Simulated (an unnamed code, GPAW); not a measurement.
# Accuracy in the optics of WS3 (model structure), part 2 of 2

Aim: to see which settings the spectrum of WS3 (model structure) depends on. The cell was made here by substitution or stacking, whether or not such a phase is known. It was built so: All O replaced by S in the Pm-3m structure of WO3. The cell is first relaxed with the unnamed code.

GPAW 26.7.0; DFT, LDA, plane-wave PAW (GPAW data sets), scalar-relativistic, RPA, optical limit.

So far. Step 6 (Fewer bands): The Im ε (base run) has a distinct peak at 1.77 eV.  Step 8 (Local-field cutoff, 130 eV): The Im ε (base run) has a distinct peak at 1.77 eV. 

### Step 9. Coarser mesh, 6×6×6

A change of the response mesh tests the sum over the zone.

This step: DFT, LDA, plane-wave PAW (GPAW data sets), scalar-relativistic, bands at fixed density (GPAW 26.7.0).

Contents of nscf.py:

```python
from ase.dft.bandgap import bandgap
from gpaw import GPAW, FermiDirac

calc = GPAW('gs.gpw').fixed_density(kpts={'size': (6, 6, 6), 'gamma': True}, nbands=69, convergence={'bands': 63},
                                    occupations=FermiDirac(0.05), txt='nscf.txt')
print('gap (eV)', bandgap(calc, output=None)[0])
print('direct gap (eV)', bandgap(calc, direct=True, output=None)[0])
print('top band over the Fermi level (eV)', min(calc.get_eigenvalues(kpt=k)[62] for k in range(len(calc.get_ibz_k_points()))) - calc.get_fermi_level())
calc.write('full.gpw', mode='all')
```

Started as:

```sh
OMP_NUM_THREADS=1 python nscf.py
```

Numbers of over 12 decimals in the logs are rounded to 6 here.

Output:

```text
Diagonalizing LCAO Hamiltonian
Converting LCAO to pw mode
convergence criteria:
- Maximum integral of absolute [eigenst]ate change: 4e-08 eV^2 / valence electron
maximum number of iterations: 150

SCF iterations
|iter     |      energy | eigst |  dens |
|iter:   1||             | +3.54 |       |
|iter:   2||             | +2.34 |       |
|iter:   3||             | +1.15 |       |
[...]
|iter:  17||             | -6.82 |       |
|iter:  18||             | -7.16 |       |
|iter:  19||             | -7.47c|       |
SCF steps: 19
  __  _  _
 | _ |_)|_||  |
 |__||  | ||/\| - 26.7.0

Versions:
  Python: 3.12.14
  ASE:    3.29.0
  Numpy:  2.5.5
  Scipy:  1.18.1
  Libxc:  7.0.0

Input parameters:
  mode=PW(ecut=450.000000),
  convergence={'bands': 63},
  gpts=array([24, 24, 24]),
  kpts=MonkhorstPack(size=(6, 6, 6), gamma=True),
  maxiter=150,
  nbands=69,
  occupations=Occupations(name='fermi-dirac', width=0.05, fixmagmom=False),
  parallel={},
  xc=XC(name='LDA')

--- standard output ---
gap (eV) 0.0
direct gap (eV) 0.0
top band over the Fermi level (eV) 28.412787
```

### Step 10. Dielectric function on the coarser mesh, 6×6×6

This step: DFT, LDA, plane-wave PAW (GPAW data sets), scalar-relativistic, RPA, optical limit (GPAW 26.7.0).

Contents of df.py:

```python
from gpaw.response.df import DielectricFunction

df = DielectricFunction('full.gpw', frequencies={'type': 'nonlinear', 'domega0': 0.03, 'omega2': 8},
                        ecut=80,
                        eta=0.15,
                        nbands=63,
                        rate=0.05,
                        txt='df.txt')
for direction in ['x']:
    df.get_dielectric_function(xc='RPA', direction=direction, filename=f'df_{direction}.csv')
```

Started as:

```sh
OMP_NUM_THREADS=1 python df.py
```

Output:

```text
Using integrator: PointIntegrator
NonLinearFrequencyDescriptor(from 0.000 to 107.836 eV, 547 points)
Nonperiodic BCs:  [False False False]
Using integrator: PointIntegrator
NonLinearFrequencyDescriptor(from 0.000 to 107.836 eV, 547 points)
Nonperiodic BCs:  [False False False]
Using integrator: PointIntegrator

Calculating chi0 body with:
    Ground state adapter containing:
    Number of spins: 1
    Number of kpoints: 216
    Number of irreducible kpoints: 20
    Number of completely occupied states: 13
    Number of partially occupied states: 19

[...]
Integral kind: spectral function wings

Calculating drude chi0 with:
    Number of frequency points:547
    Plasma frequency decay rate: 0.05 eV

    Ground state adapter containing:
    Number of spins: 1
    Number of kpoints: 216
    Number of irreducible kpoints: 20
    Number of completely occupied states: 13
    Number of partially occupied states: 19

Symmetries of q_c:
    Direct symmetries (Uq -> q): 48
    Indirect symmetries (TUq -> q): 0
In total 48 allowed symmetries.

20 groups of equivalent kpoints. 90.740741% reduction.

Integral kind: intraband
Plasma frequency:
[[6.75+0.j 0.  +0.j 0.  +0.j]
 [0.  +0.j 6.75+0.j 0.  +0.j]
 [0.  +0.j 0.  +0.j 6.75+0.j]]
```

The sum runs over mesh points 0.23 Å⁻¹ apart with no interpolation, so peaks are partly noise of the mesh, and the Drude plasma energy, a sum over the Fermi surface, isn't converged.

The Im ε has structure finer than the step of the table below, so its rows give means over 0.5 eV, whole bins alone (the curve runs from 0.305 to 15.0 eV). Peaks (eV: height): base run 1.77: 28.3; dielectric function on the coarser mesh, 6×6×6 1.14: 27.6, 1.66: 29.5.

The runs together. The Im ε by photon energy; means over each step:

```
photon energy (eV)  base run  dielectric function on the coarser mesh, 6×6×6
               1.0      5.74                                            22.7
               1.5      20.8                                            25.1
               2.0      19.7                                            17.9
               2.5      5.46                                            6.82
               3.0      2.67                                            3.03
               3.5      3.43                                            3.28
               4.0      3.15                                            4.59
               4.5      4.01                                            4.46
               5.0      4.27                                            4.87
               5.5      3.88                                            4.38
               6.0      3.14                                            3.19
               6.5      3.50                                            2.17
               7.0      3.48                                            1.88
               7.5      2.89                                            3.26
               8.0      2.62                                            3.10
               8.5      2.48                                            3.51
               9.0      2.05                                            3.70
               9.5      2.82                                            2.11
              10.0      2.40                                            2.43
              10.5      2.29                                            1.75
              11.0      1.78                                            1.56
              11.5      1.36                                            1.56
              12.0      1.10                                            1.59
              12.5      1.22                                            1.31
              13.0      1.13                                            1.04
              13.5      1.06                                            1.10
              14.0      1.01                                            1.09
              14.5      1.11                                            1.11
```

### Step 11. Results

In words: The carriers' damping of 0.05 eV is typed, not computed; it shapes the response at the lowest energies. The run has no spin polarisation; magnetic order or correlation, untested here, could change the spectrum. Spin-orbit coupling is left out although heavy atoms are present. In this version of GPAW the matrix elements of the optical limit are incomplete, which can lower ε − 1 by up to a tenth where first-row anions or d states rule, and shift it by more in d metals. GPAW's carrier term has the form −ωp²/(ω + i·rate)², which damps like twice the rate and fails at low energy, so the curves leave the lowest energies out. In the base run the sum runs over mesh points 0.17 Å⁻¹ apart with no interpolation, so peaks are partly noise of the mesh, and the Drude plasma energy, a sum over the Fermi surface, isn't converged.

[Machine, clock and banner lines and Python warnings are left out of the logs.]

[Logs are printed without paths, hosts, clocks, repeated set-up lines and the standing remarks that a program may print on its own settings, such as how far it seeks lower states.]

[Hosts, paths, dates, database ids (printed as entryN), source tags and the programs' standing remarks are cut or masked in the printed files.]
